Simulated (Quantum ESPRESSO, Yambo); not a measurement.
# A GW chain in Yambo: CaS (Oldhamite), part 3 of 3

Aim: the G0W0 gap of CaS (Oldhamite) on PBE, step by step.

Quantum ESPRESSO 7.5 and Yambo 5.3.0; PBE and many-body steps on it, plane waves. Known limits of the many-body steps: not at the basis limit.

So far. Step 3 (Bands along the symmetry lines): The gap is 2.353 eV, as in the run before at this level. Step 4 (Empty states on the mesh, 6×6×6 mesh, 199 bands): On this mesh the gap is 2.353 eV.

The database entry behind the starting cell differs from later determinations by our own check (0.1 to 0.3 % short, probably kX units), so it need not match the best structure at ambient conditions.

**6. Screening and self-energy, 6×6×6 mesh, 199 bands, screening to 210.9 eV**

G0W0 replaces the xc potential by the self-energy, built once from these orbitals. Only a window of levels is corrected, while the sums run over the empty bands that the input names.

This step: G0W0 on PBE, plane waves, norm-conserving pseudopotentials.

Contents of gw1.in:

```
HF_and_locXC
gw0
dyson
ppa
em1d
rim_cut
RandQpts= 1000000
RandGvec= 1 RL
EXXRLvcs= 56 Ry
VXCRLvcs= 224 Ry
Chimod= "HARTREE"
% BndsRnXp
 1 | 199 |
%
NGsBlkXp= 15.5 Ry
% LongDrXp
 1 | 1 | 1 |
%
% GbndRnge
 1 | 199 |
%
DysSolver= "n"
ExtendOut
PPAPntXp= 27.21138 eV
% QPkrange
 1 | 1 | 7 | 10 |
 13 | 13 | 7 | 10 |
%
```

Started as:

```bash
OMP_NUM_THREADS=1 mpirun -n 4 yambo -F gw1.in -J gw1 -C gw1 > gw1.log
```

What it wrote:

```text
 Yambo, version 5.3.0

 [02] CORE Variables Setup
 =========================

  [... cell, symmetries and grids as in the set-up ...]

  [02.05] Energies & Occupations
  ==============================

  [X] === General ===
  [X] Electronic Temperature                        :  0.000000  0.000000 [eV K]
  [X] Bosonic    Temperature                        :  0.000000  0.000000 [eV K]
  [X] Finite Temperature mode                       : no
  [X] El. density                                   :  0.34814E+24 [cm-3]
  [X] Fermi Level                                   :  6.089354 [eV]

  [X] === Gaps and Widths ===
  [X] Conduction Band Min                           :  2.353334 [eV]
  [X] Valence Band Max                              :  0.000000 [eV]
  [X] Filled Bands                                  :   8
  [X] Empty Bands                                   :    9  199
  [X] Direct Gap                                    :  3.162367 [eV]
  [X] Direct Gap localized at k                     :  13
  [X] Indirect Gap                                  :  2.353334 [eV]
  [X] Indirect Gap between kpts                     :   1  13
  [X] Last valence band width                       :  1.385101 [eV]
  [X] 1st conduction band width                     :  2.871780 [eV]

 [03] Transferred momenta grid and indexing
 ==========================================

 IBZ Q-points                                      :  16
 BZ  Q-points                                      :  216

 K/Q-points units:
 rlu = crystal or reduced units; cc = cartesian coordinates; iku = interal k-units

 Q [ 1]         [rlu]:  0.000000  0.000000  0.000000
 Q [ 2]         [rlu]:  0.20251E-16  0.63732E-17  0.16667
 Q [ 3]         [rlu]:  0.40502E-16  0.12746E-16  0.33333
 Q [ 4]         [rlu]:  0.86360E-17  0.86360E-17 -0.50000
 Q [ 5]         [rlu]:  0.29378E-16  0.16667      0.16667
 Q [ 6]         [rlu]:  0.24274E-16  0.16667      0.33333
 Q [ 7]         [rlu]:  0.47005E-17  0.16667      0.50000
 Q [ 8]         [rlu]:  0.86360E-17  0.16667     -0.33333
 Q [ 9]         [rlu]: -0.12746E-16  0.16667     -0.16667
 Q [10]         [rlu]:  0.58756E-16  0.33333      0.33333
     [... 4 further rows ...]
 Q [15]         [rlu]:  0.166667  0.333333 -0.333333
 Q [16]         [rlu]:  0.166667 -0.500000 -0.333333

 [04] Coloumb potential Random Integration (RIM)
 ===============================================

  [04.01] RIM initialization
  ==========================

  * Diagonal components only detected *

  8 x (sBL volume)        :  0.029622 [a.u.]
  sBZ random points       :  1000000
  Points outside the sBZ  :   7999624
  RL volume               :  0.799802 [a.u.]
  Integrated volume       :  0.799839 [a.u.]

  [04.02] RIM integrals
  =====================

  Gamma point sphere radius             :  0.056125 [a.u.]
  Points outside the sphere             :   799635
  [Int_sBZ(q=0) 1/q^2]*(Vol_sBZ)^(-1/3) =:  7.763403
                                 should be <:  7.795600

  Summary of Coulomb integrals for non-metallic bands |Q|[au] RIM/Bare

  Q [1] 0.100000E-4 0.995870 * Q [2] 0.168804 1.063761
  Q [5] 0.194918 1.062979 * Q [9] 0.275656 1.026387
  Q [6] 0.323236 1.018651 * Q [3] 0.337609 1.016124
  Q [10] 0.389837 1.013120 * Q [8] 0.424815 1.010916
  Q [14] 0.435851 1.010043 * Q [7] 0.477451 1.008142
  Q [11] 0.506413 1.007445 * Q [4] 0.506413 1.007625
  Q [12] 0.551313 1.006547 * Q [15] 0.576576 1.006011
  Q [13] 0.584755 1.005754 * Q [16] 0.616386 1.005109

 [05] Dipoles
 ============

  [05.01] Setup: observables and procedures
  =========================================

 [06] Dynamic Dielectric Matrix (PPA)
 ====================================

 [WR./gw1//ndb.pp]---------------------------------------------------------------
  Brillouin Zone Q/K grids (IBZ/BZ)                :   16  216   16  216
  RL vectors                                       :  2891 [WF]
  Coulomb cutoff potential                         : none
  Electronic Temperature                           :  0.000000 [K]
  Bosonic    Temperature                           :  0.000000 [K]
  PPA    diel. fun.  energies                      : Perdew, Burke & Ernzerhof(X)+Perdew, Burke & Ernzerhof(C)
  wavefunctions                                    : Perdew, Burke & Ernzerhof(X)+Perdew, Burke & Ernzerhof(C)
  Global Gauge                                     : length
  X matrix size                                    :   339
  X band range                                     :    1  199
  X e/h energy range                               : -1.000000 -1.000000 [eV]
  X Time ordering                                  : R
  X Hxc Kernel                                     : HARTREE
  X Drude frequency                                :  0.000000  0.000000
  X poles                                          :  100.0000 [o/o]
  RL vectors in the sum                            :  2891
  [r,Vnl] included                                 : yes
  Field direction                                  :  0.577350E-5  0.577350E-5  0.577350E-5
  BZ energy Double Grid                            : no
  BZ energy DbGd points                            : 0
  BZ Q point size factor                           : -1.000000
  X Optical Averaged directions                    : none

 [07] Local Exchange-Correlation + Non-Local Fock
 ================================================

 [VXC] Plane waves :  17477
 [EXS] Plane waves :  2229

 QP @ state[ 1 ] K range:  1  1
 QP @ state[ 1 ] b range:   7  10
 QP @ state[ 2 ] K range:  13  13
 QP @ state[ 2 ] b range:   7  10

 [xc] Functional : Perdew, Burke & Ernzerhof(X)+Perdew, Burke & Ernzerhof(C)
 [xc] LIBXC used to calculate xc functional
  PP Number of Atomic Species                      :  2
  NLCC RL compoments                               :  17477
  PP Number of Atomic Species                      :  2
  NLCC RL compoments                               :  17477

 [xc] E_xc :  -7.462262 [Ha]
      E_xc :  -14.92452 [Ry]

  Local XC kind (lXC) : Perdew, Burke & Ernzerhof(X)+Perdew, Burke & Ernzerhof(C)
  Non-Local XC kind (nlXC) : Hartree-Fock

  Corrections @ K [1] :  [eV]
 <7|nlXC|7> = -16.09190 -0.47784E-17 <7|lXC|7> = -13.12124  0.000000
 <8|nlXC|8> = -16.09192 -0.51452E-17 <8|lXC|8> = -13.12124  0.000000
 <9|nlXC|9> = -6.246351  0.89500E-18 <9|lXC|9> = -12.20229  0.000000
 <10|nlXC|10> = -6.246329 -0.13089E-17 <10|lXC|10> = -12.20229  0.000000

  Corrections @ K [13] :  [eV]
 <7|nlXC|7> = -16.00711  0.22574E-17 <7|lXC|7> = -12.64652  0.000000
 <8|nlXC|8> = -16.00721  0.17359E-17 <8|lXC|8> = -12.64652 -0.18882E-15
 <9|nlXC|9> = -5.518743  0.13834E-17 <9|lXC|9> = -10.20527 -0.37763E-15
 <10|nlXC|10> = -8.164219  0.85415E-18 <10|lXC|10> = -15.05956  0.000000

 [08] Dyson equation: Newton solver
 ==================================

  [08.01] G0W0 (W PPA)
  ====================

  [  GW  ] Bands range     :    1  199
  [GW/PPA] G damping       :  0.100000 [eV]

  QP @ state[ 1 ] K range:  1  1
  QP @ state[ 1 ] b range:   7  10
  QP @ state[ 2 ] K range:  13  13
  QP @ state[ 2 ] b range:   7  10

   Sc/G bands                                       :    1  199
   Sc/G damping                                     :  0.100000 ev
   Sc bands terminator                              : no
   Sx RL components                                 :  2229

   QP @ state[ 1 ] K range                          :  1  1
   QP @ state[ 1 ] b range                          :   7  10
   QP @ state[ 2 ] K range                          :  13  13
   QP @ state[ 2 ] b range                          :   7  10
   GF energies kind                                 : Perdew, Burke & Ernzerhof(X)+Perdew, Burke & Ernzerhof(C)
   GF WF`s kind                                     : Perdew, Burke & Ernzerhof(X)+Perdew, Burke & Ernzerhof(C)
   Xs energies kind                                 : Perdew, Burke & Ernzerhof(X)+Perdew, Burke & Ernzerhof(C)
   Xs WF`s kind                                     : Perdew, Burke & Ernzerhof(X)+Perdew, Burke & Ernzerhof(C)

 [11] Game Over & Game summary
```

Numbers from this step:

| Item | Value |
| --- | --- |
| G0W0 gap on the points computed | 4.296 eV |
| starting gap on the mesh | 2.353 eV |
| k of the valence top | 0, 0, 0 |
| k of the conduction bottom | 0, -0.5, -0.5 |
| least direct G0W0 gap on the computed points | 5.191 eV |
| Z at the valence top | 0.7883 |
| Z at the conduction bottom | 0.8244 |

The gap on the mesh goes from 2.35 eV to 4.30 eV, a correction of +1.94 eV.

Limits: finite bands, cutoff and mesh. v1 is the top filled band, c1 the lowest empty one. Levels before and after the correction, in eV, zero at the valence-band top of each column:

```tsv
	conduction bottom	valence top
Kohn-Sham	2.35	0.00
G0W0	4.30	0.00
```

```tsv
	level	energy (eV)
Kohn-Sham	Γ v2-v1	0.000
Kohn-Sham	Γ c1-c2	4.163
Kohn-Sham	(0 -0.5 -0.5) v2-v1	-0.809
Kohn-Sham	(0 -0.5 -0.5) c1	2.353
Kohn-Sham	(0 -0.5 -0.5) c2	5.600
G0W0	Γ v2-v1	0.000
G0W0	Γ c1-c2	6.595
G0W0	(0 -0.5 -0.5) v2-v1	-0.896
G0W0	(0 -0.5 -0.5) c1	4.296
G0W0	(0 -0.5 -0.5) c2	8.553
```

**7. Where the time went**

Times are wall times on the hardware named with each run, good to a factor of about two.

```tsv
step	time	memory (GiB)
ground state	3.5 s	0.24
bands along the symmetry lines	3.5 s	0.23
empty states on the mesh	13 s	0.39
```

**8. Summary of results**

- PBE gap: 2.35 eV, indirect
- G0W0 gap on the mesh: 4.30 eV
- GW settings: 6×6×6 mesh, 199 bands, screening to 210.9 eV, Godby-Needs plasmon pole
- known limits: not at the basis limit

What this shows: G0W0 moves the gap on the mesh from 2.35 eV to 4.30 eV (+1.94 eV), with Z of 0.79 and 0.82 at the edges. Only 2 of the mesh's irreducible points were corrected, so a valley elsewhere could overtake. The dearest step here is «screening and self-energy». Bands and cutoff are finite, so the gap is not at the basis limit. The miss can reach some tenths of an eV and take either sign; the mesh is an error of its own. In the G0W0 run levels were corrected at 2 k points alone, so a gap called «on the mesh» is the least over those, and an edge elsewhere would be missed.

[Paths, hosts, dates, memory and timing lines, banners, echoed tables and standing remarks are left out of the program output.]

[Logs are printed without paths, hosts, clocks, repeated set-up lines and the standing remarks that a program may print on its own settings, such as how far it seeks lower states.]

[Runs of the session that timed out or met a known fault of the program may be left out.]

[Hosts, paths, dates, database ids (printed as entryN), source tags and the programs' standing remarks are cut or masked in the printed files.]
